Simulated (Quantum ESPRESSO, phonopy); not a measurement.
## KF: highest at Gamma without the LO-TO term against volume, fitted and tested on a withheld row

System: KF, 1 K and 1 F in the cell, space group Fm-3m. From the study “Grüneisen parameters and expansion of KF (Fm-3m)”.

Method: DFT PBE+D3(BJ), scalar-relativistic, plane waves, GBRV ultrasoft pseudopotentials (Quantum ESPRESSO 7.5). Settings shared by all rows: cutoff 45 Ry. The q-mesh is coarse, and the expansion can converge slowly with it. The printed pressures lie 0.27 GPa below −dE/dV of the same runs on average, in a series that spans 2.5 GPa: energy and stress disagree, as they do when the basis is incomplete, so the pressures are not converged.

Results; the value marked ? is withheld:

```
volume (Å³/atom)  highest at Gamma without the LO-TO term (cm⁻¹)
          18.382                                          200.73
          18.667                                               ?
          18.951                                          186.85
          19.235                                          180.04
           19.52                                          173.66
          19.898                                          165.05
```

**Question.** What highest at Gamma without the LO-TO term should the row at volume = 18.667 Å³/atom hold? Fit a suitable law to the other rows.

**Law.** A mode with a constant Grüneisen parameter γ obeys ln ω = const − γ ln V, a straight line in u = ln(V/19.235). In symbols, ln ω = c0 + c1 u, with highest at Gamma without the LO-TO term in cm⁻¹.

**Fit.** Least squares on 5 rows: the means are -0.0023278 for u and 5.19776 for ln ω; the sums about the means are Sxx = 0.00361642 and Sxy = -0.00891317. So c1 = Sxy/Sxx = -2.4646 and c0 = 5.19776 − c1 × (-0.0023278) = 5.192.

```
volume (Å³/atom)          u    ln ω  computed      fit  computed − fit
          18.382   -0.04536  5.3020    200.73  201.098          -0.368
          18.951  -0.014875  5.2303    186.85  186.543           0.307
          19.235          0  5.1932    180.04  179.828           0.212
           19.52   0.014708  5.1571    173.66  173.426           0.234
          19.898   0.033888  5.1062    165.05  165.419          -0.369
```

The slope gives γ = −c1 = 2.46: the frequency falls as the cell expands.

**Prediction.** At volume = 18.667 Å³/atom, u = -0.029974, the fit gives ln ω = 5.2659, so the law predicts 193.615 cm⁻¹. The computed value is 193.72 cm⁻¹, 0.105 above the prediction (0.1 % of it). The row lies between fitted rows, so this is an interpolation.

Measured cost of this study's runs, whether or not they are used above (PBE+D3(BJ), KF, cutoff 45 Ry), on shared hosts:

| program | run | atoms | k-mesh | supercell | hardware | runs | wall time |
| --- | --- | --- | --- | --- | --- | --- | --- |
| Quantum ESPRESSO's pw.x | SCF | 2 | 6×6×6 | – | 4 MPI ranks of Intel Xeon Platinum 8375C at 2.90GHz (Ice Lake) | 1 | 2.8 s |
| Quantum ESPRESSO's pw.x | cell relaxation | 2 | 8×8×8 | – | 4 MPI ranks of Intel Xeon Platinum 8375C at 2.90GHz (Ice Lake) | 1 | 14 s |
| Quantum ESPRESSO's pw.x | SCF | 2 | 8×8×8 | – | 4 MPI ranks of Intel Xeon Platinum 8375C at 2.90GHz (Ice Lake) | 6 | 3.7 to 4.4 s each |
| Quantum ESPRESSO's d3hess.x | Hessian of the dispersion term | 2 | 8×8×8 | – | 1 thread of Intel Xeon Platinum 8375C at 2.90GHz (Ice Lake) | 6 | 2 s each |
| Quantum ESPRESSO's ph.x | phonons by linear response | 2 | 8×8×8 | – | 4 MPI ranks of Intel Xeon Platinum 8375C at 2.90GHz (Ice Lake) | 6 | 31 s each |
| Quantum ESPRESSO's pw.x | SCF | 16 in the unit cell | 3×3×3 | 2×2×2 | 2 MPI ranks of Intel Xeon Platinum 8375C at 2.90GHz (Ice Lake) | 7 | 1.8 to 2.1 min each |

Each time is that of one step. Some steps read the files of earlier runs, which need not all be listed here.

[Logs are printed without paths, hosts, clocks, repeated set-up lines and the standing remarks that a program may print on its own settings, such as how far it seeks lower states.]

[Hosts, paths, dates, database ids (printed as entryN), source tags and the programs' standing remarks are cut or masked in the printed files.]

[A step with changed settings may run another functional than the one named; its input shows which.]
